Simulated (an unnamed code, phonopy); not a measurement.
# Quasi-harmonic thermodynamics of Be2C (Fm-3m), part 3 of 3

How much does Be2C expand with temperature?

Experimental results on record:
- heat capacity C_P per formula unit 43.3 J/mol/K near room temperature (given in “High-Throughput Prediction of Finite-Temperature Properties using the Quasi-Harmonic Approximation”, 2016, arXiv:1603.06924)

unnamed code; DFT LDA, scalar-relativistic, plane waves, PAW.

So far. Step 5 (Tight relaxation): The residual pressure is 0.0045 GPa, small enough for phonons. Step 6 (A new level, relaxed again): The residual pressure is -0.0037 GPa, small enough for phonons. The relaxed cell has a = 4.268 Å (conventional setting).

The database entry behind the starting cell differs from later determinations by our own check (0.1 to 0.3 % short, probably kX units), so it need not match the best structure at ambient conditions.

**7. The quasi-harmonic study (continued)**

Table of expansion coefficient by temperature; values in 1e-6/K:

```
temperature (K)  volume  principal 1
              0       0            0
             50    0.09         0.03
            100    1.42         0.47
            150    5.24         1.75
            200    10.4         3.47
            250    15.5         5.17
            298    19.7         6.58
            300    19.9         6.63
            350    23.5         7.83
            400    26.4          8.8
            450    28.8         9.58
            500    30.7         10.2
            550    32.3         10.8
            600    33.7         11.2
            650    34.8         11.6
            700    35.9         12.0
            750    36.8         12.3
            800    37.6         12.5
            850    38.4         12.8
            900    39.1         13.0
            950    39.8         13.3
           1000    40.5         13.5
           1050    41.1         13.7
           1100    41.7         13.9
           1150    42.3         14.1
           1200    42.9         14.3
```

At 298 K the volume expansion is 19.7 × 10⁻⁶/K and B_T is 207 GPa.

**8. Quasi-harmonic fit by phonopy**

This step: DFT LDA, scalar-relativistic, plane waves, PAW (phonopy 4.10.0).

Numbers from this step:

| Property | Result |
| --- | --- |
| volume expansion coefficient at 300 K | 19.76 1e-6/K |
| isothermal bulk modulus at 300 K | 206.5 GPa |
| C_P at 300 K | 12.67 J/mol-atom/K |
| Grüneisen parameter at 300 K | 1.285 |

The energy (each curve on its own zero) by volume; values in meV/atom:

```
volume (Å³/atom)  static  F at 0 K  F at 300 K  F at 1200 K
           6.481       0      4.88         5.5         14.0
           6.579    0.99      3.67        4.04         8.82
           6.704    4.98       4.9        4.92         4.94
           6.818    11.1      8.55        8.23         3.85
           6.934    19.5      14.5        13.8         4.95
```

Phonopy-qha, vinet fit of F(V) at each temperature. Qha vinet, by row:

```
T (K)  fitted volume (Å³/atom)  alpha_V (1e-6/K)  B_T (GPa)  C_P (J/mol-atom/K)  Grueneisen
  100                     6.59              1.85      209.3               0.977       1.652
  150                    6.591              5.47        209               3.333       1.349
  200                    6.594             10.39      208.4               6.581       1.295
  250                    6.598             15.38      207.6               9.839       1.286
  300                    6.604             19.76      206.5               12.67       1.285
  350                    6.611             23.37      205.3               14.98       1.286
  400                     6.62              26.3      204.1               16.83       1.287
  450                    6.629             28.68      202.7                18.3       1.289
  500                    6.639             30.63      201.4               19.48        1.29
  550                    6.649             32.25      199.9               20.44       1.292
  600                     6.66             33.63      198.5               21.23       1.294
  650                    6.671             34.81        197               21.89       1.296
  700                    6.683             35.85      195.5               22.45       1.298
  750                    6.696             36.78        194               22.92       1.301
  800                    6.708             37.62      192.5               23.34       1.303
  850                    6.721              38.4      190.9                23.7       1.306
  900                    6.734             39.12      189.4               24.02       1.309
  950                    6.747              39.8      187.8               24.32       1.311
 1000                    6.761             40.45      186.2               24.58       1.314
 1050                    6.774             41.08      184.6               24.83       1.317
 1100                    6.788             41.69        183               25.05       1.321
 1150                    6.803             42.28      181.4               25.27       1.324
```

Table of volume expansion coefficient by temperature; values in 1e-6/K:

```
temperature (K)  phonopy-qha, Vinet  unnamed's own study
            100                1.85                1.42
            150                5.47                5.24
            200                10.4                10.4
            250                15.4                15.5
            300                19.8                19.9
            350                23.4                23.5
            400                26.3                26.4
            450                28.7                28.8
            500                30.6                30.7
            550                32.2                32.3
            600                33.6                33.7
            650                34.8                34.8
            700                35.9                35.9
            750                36.8                36.8
            800                37.6                37.6
            850                38.4                38.4
            900                39.1                39.1
            950                39.8                39.8
           1000                40.5                40.5
           1050                41.1                41.1
           1100                41.7                41.7
           1150                42.3                42.3
```

The fit gives a volume expansion of 19.8 × 10⁻⁶/K at 300 K, against 19.7 at 298 K from the study itself, whose static fit uses more cells.

**9. Outcome**

```
settings of these figures                        : LDA, 550 eV, k 12×12×12, q 4×4×4
volume expansion coefficient at 298 K            : 19.74 1e-6/K
C_P at 298 K                                     : 12.63 J/mol-atom/K
entropy at 298 K                                 : 6.279 J/mol-atom/K
isothermal bulk modulus at 298 K                 : 206.5 GPa
Grüneisen parameter at 298 K                     : 1.294
volume at 298 K                                  : 6.604 Å³/atom
principal linear expansion coefficients at 298 K : 6.581, 6.581, 6.581 1e-6/K
```

What this shows: Near room temperature Be2C expands by 19.7 × 10⁻⁶/K in volume by LDA, with C_P = 12.6 J/(mol K) per mole of atoms and B_T = 207 GPa. C_P at room temperature is 51 % of the classical 3R an atom, so the stiffest modes are still partly frozen out. A measured heat capacity per formula unit near room temperature is 43.3 J/mol/K (arXiv:1603.06924); the calculated 37.9 J/mol/K differs by -12 %. The interpolation has no quadrupole term, so branches near the zone centre are less sure, since this crystal has sites that are not centres of inversion. The PAW files were made for PBE and are used here under another functional, for which the program regenerates the frozen cores.

Run time: 6.3 min on 4 threads of Arm Neoverse V1, shared host (unnamed code, DFPT phonons and thermal expansion, LDA, Be2C, 3 atoms, k-mesh 12×12×12, cutoff 550 eV, q-mesh 4×4×4).

[Logs are printed without paths, hosts, clocks, repeated set-up lines and the standing remarks that a program may print on its own settings, such as how far it seeks lower states.]

[Hosts, paths, dates, database ids (printed as entryN), source tags and the programs' standing remarks are cut or masked in the printed files.]

[A step with changed settings may run another functional than the one named; its input shows which.]
